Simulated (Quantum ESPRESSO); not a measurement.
# Angle-resolved view of monolayer H-NiS2, part 5 of 8

How far below the vacuum do the levels of monolayer H-NiS2 lie, and where along the normal do they sit?

Quantum ESPRESSO 7.5; DFT, PBEsol, plane waves, ultrasoft GBRV pseudopotentials, scalar-relativistic.

So far. Step 2 (The crystal that the slab is cut from): At this lattice the functional leaves a pressure of -4.8 GPa, which narrows the bands against the functional's own equilibrium. The starting moments died away, so the state found is non-magnetic.

## (6) Projected DOS and spectra (continued)

Maxima picked by a test of local sharpness, so broad peaks and shoulders can be missing; peaks within 0.45 eV of a curve's cut are left out. Valence peaks, by row:

```
photon energy (eV)  binding energy (eV)  height (% of the maximum within 13 eV)  main shell  its share (%)
              21.2                7.346                                   38.04        S 3p          92.36
              21.2                5.246                                     100        S 3p          80.32
              21.2                4.096                                   84.15        S 3p          63.94
              21.2                2.096                                   80.77       Ni 3d          67.43
              21.2                1.546                                   79.37       Ni 3d          66.44
              21.2               0.2458                                    26.1        S 3p          66.84
                60                16.35                                   5.234        S 3s          75.01
                60                12.35                                   8.273        S 3s          74.55
                60                6.846                                   11.05       Ni 3d          52.43
                60                5.196                                   43.83       Ni 3d          72.53
                60                4.096                                   58.13       Ni 3d          86.29
                60                2.596                                     100       Ni 3d          98.18
                60                2.146                                   97.49       Ni 3d          95.95
                60                1.496                                   93.48       Ni 3d          95.78
               100                16.35                                   4.581        S 3s          71.72
               100                12.35                                   7.264        S 3s          71.05
               100                6.846                                   10.88       Ni 3d          53.28
               100                5.196                                   43.55       Ni 3d          73.06
               100                4.096                                   57.99       Ni 3d          86.57
               100                2.596                                     100       Ni 3d          98.25
               100                2.146                                   97.43       Ni 3d          96.08
               100                1.496                                   93.44       Ni 3d          95.89
              1487                16.35                                   33.99        S 3s          89.78
              1487                12.35                                   50.81        S 3s          94.34
              1487                6.896                                   20.06        S 3p             52
              1487                5.246                                   60.01       Ni 3d          49.88
              1487                4.096                                   66.07       Ni 3d          72.02
              1487                2.596                                   98.88       Ni 3d          94.18
              1487                2.146                                     100       Ni 3d          88.72
              1487                1.546                                   95.21       Ni 3d          89.07
              5950                16.35                                   67.35        S 3s          93.09
              5950                12.35                                     100        S 3s          98.49
              5950                7.446                                    20.6       Ni 4s           51.3
              5950                5.846                                   44.49        S 3s          52.48
              5950                4.096                                   25.48       Ni 3d          50.21
              5950                2.146                                   36.16       Ni 3d          65.97
              5950                1.546                                   32.06       Ni 3d          71.14
```

The intensity has structure finer than the step of the table below, so its rows give means over 1 eV, whole bins alone (the curve runs from -19.1 to 1.38 eV). Peaks (eV: height): S K-beta -5.4: 99.9, -1.7: 35.7; S K-beta, E along x -5.1: 111; S K-beta, E along y -5.1: 111; S K-beta, E along z -5.9: 123, -1.9: 42.2; S L2,3 -16.4: 67.2, -12.4: 99.9, -5.9: 21.1.

Shapes are the site's partial DOS without matrix elements, which overweights lines from ligand s bands. Intensity against emission energy less the core level's binding energy, zero at the Fermi level; means over each step; values in % of the unpolarised maximum:

```
emission energy less the core level's binding energy (eV)  S K-beta  S K-beta, E along x  S K-beta, E along y  S K-beta, E along z  S L2,3  Ni L-alpha
                                                      -18      1.76                0.579                0.579                 4.12    13.9       0.298
                                                      -17      3.91                0.901                0.901                 9.93    48.6       0.561
                                                      -16      4.14                0.965                0.965                 10.5    53.0       0.690
                                                      -15      2.20                0.885                0.885                 4.83    16.8       0.502
                                                      -14      1.92                 1.05                 1.05                 3.65    16.5       0.588
                                                      -13      3.12                 1.48                 1.48                 6.40    64.8        1.21
                                                      -12      3.55                 1.95                 1.95                 6.77    74.8        1.56
                                                      -11      3.04                 2.63                 2.63                 3.84    15.7        1.01
                                                      -10      4.26                 4.49                 4.49                 3.80    4.44        1.06
                                                       -9      9.61                 11.2                 11.2                 6.33    2.39        1.61
                                                       -8      30.4                 36.9                 36.9                 17.3    2.11        3.56
                                                       -7      53.6                 51.5                 51.5                 57.7    5.69        7.87
                                                       -6      84.5                 70.5                 70.5                  112    17.9        18.2
                                                       -5      90.0                  106                  106                 57.7    7.50        35.0
                                                       -4      56.8                 76.3                 76.3                 17.7    1.64        44.9
                                                       -3      26.7                 29.5                 29.5                 21.2    2.17        67.6
                                                       -2      33.1                 29.9                 29.9                 39.5    4.29        95.7
                                                       -1      30.7                 32.4                 32.4                 27.1    1.94        57.0
                                                        0      16.3                 17.1                 17.1                 13.7   0.636        17.0
```

Sums over each group's atoms; left-over states aren't shared out by site. Site centres, by row:

```
  group  element  shell  occupied states  centre of occupied part (eV)  centre up to the window's top (eV)
layer 1        S     3s            1.655                        -13.25                              -11.76
layer 1        S     3p             3.86                        -5.202                              -3.299
layer 2       Ni     4s           0.5422                         -8.91                              -1.205
layer 2       Ni     4p            1.492                        -7.926                              -3.662
layer 2       Ni     3d            8.683                        -2.942                              -2.473
layer 3        S     3s            1.655                        -13.25                              -11.76
layer 3        S     3p             3.86                        -5.202                              -3.299
```

Recipe: projected DOS times atomic cross section and asymmetry factor (unpolarised light, 54.7° from the beam), occupied states only, Fermi edge at 77 K, a Lorentzian width of 0.1 eV growing by 0.05 eV per eV of binding energy, and a resolution of 0.15 eV. Each atom is damped by exp[−depth/(λ cos θ)], θ = 30° from the normal, λ from the universal curve. Curves are cut 10 eV under the photon energy, above any shell that the free atom's threshold puts out of reach, or at the lower edge of the window: 11.2 eV at 21.2 eV, 19.1 eV at 60 eV, 19.1 eV at 100 eV, 19.1 eV at 1486.7 eV and 19.1 eV at 5950 eV. Matrix elements of the solid and inelastic losses aren't modelled, nor non-dipole terms, which matter above 3 keV.

Share of each shell in the spectrum's area (%), by photon energy:

```
shell  21.2 eV  60 eV  100 eV  1486.7 eV  5950 eV
 S 3s      0.0    5.5     4.7       28.4     65.4
 S 3p     62.1   12.2    12.0       17.3     11.4
Ni 4s      0.1    0.2     0.2        1.7      6.1
Ni 4p      0.8    0.1     0.1        1.2      1.6
Ni 3d     37.0   82.1    83.0       51.5     15.5
```

At the Fermi level the DOS is 1.39 states/eV a cell, and on the broadened curves S 3p holds 49 % of the total there.

Wall times in the study that this comes from, which may hold more runs than are used here (NiS2, 3 atoms, k-mesh 12×12×1, cutoff 544.2 eV), all on 8 MPI ranks of Arm Neoverse V2, shared host:

| program | run | level | wall time |
| --- | --- | --- | --- |
| Quantum ESPRESSO's pw.x | SCF | PBEsol, spin-polarised | 22 s |
| Quantum ESPRESSO's projwfc.x | projections | PBEsol | 1 s |

Each time is that of one step. Some steps read the files of earlier runs, which need not all be listed here.

(Part 5 of 8 ends here.)

[Logs are printed without paths, hosts, clocks, repeated set-up lines and the standing remarks that a program may print on its own settings, such as how far it seeks lower states.]

[Hosts, paths, dates, database ids (printed as entryN), source tags and the programs' standing remarks are cut or masked in the printed files.]

[Maps of the electrostatic potential energy from the unnamed code leave out the sawtooth potential of an applied field or a dipole correction, so their vacuum need not be flat; work functions include it.]
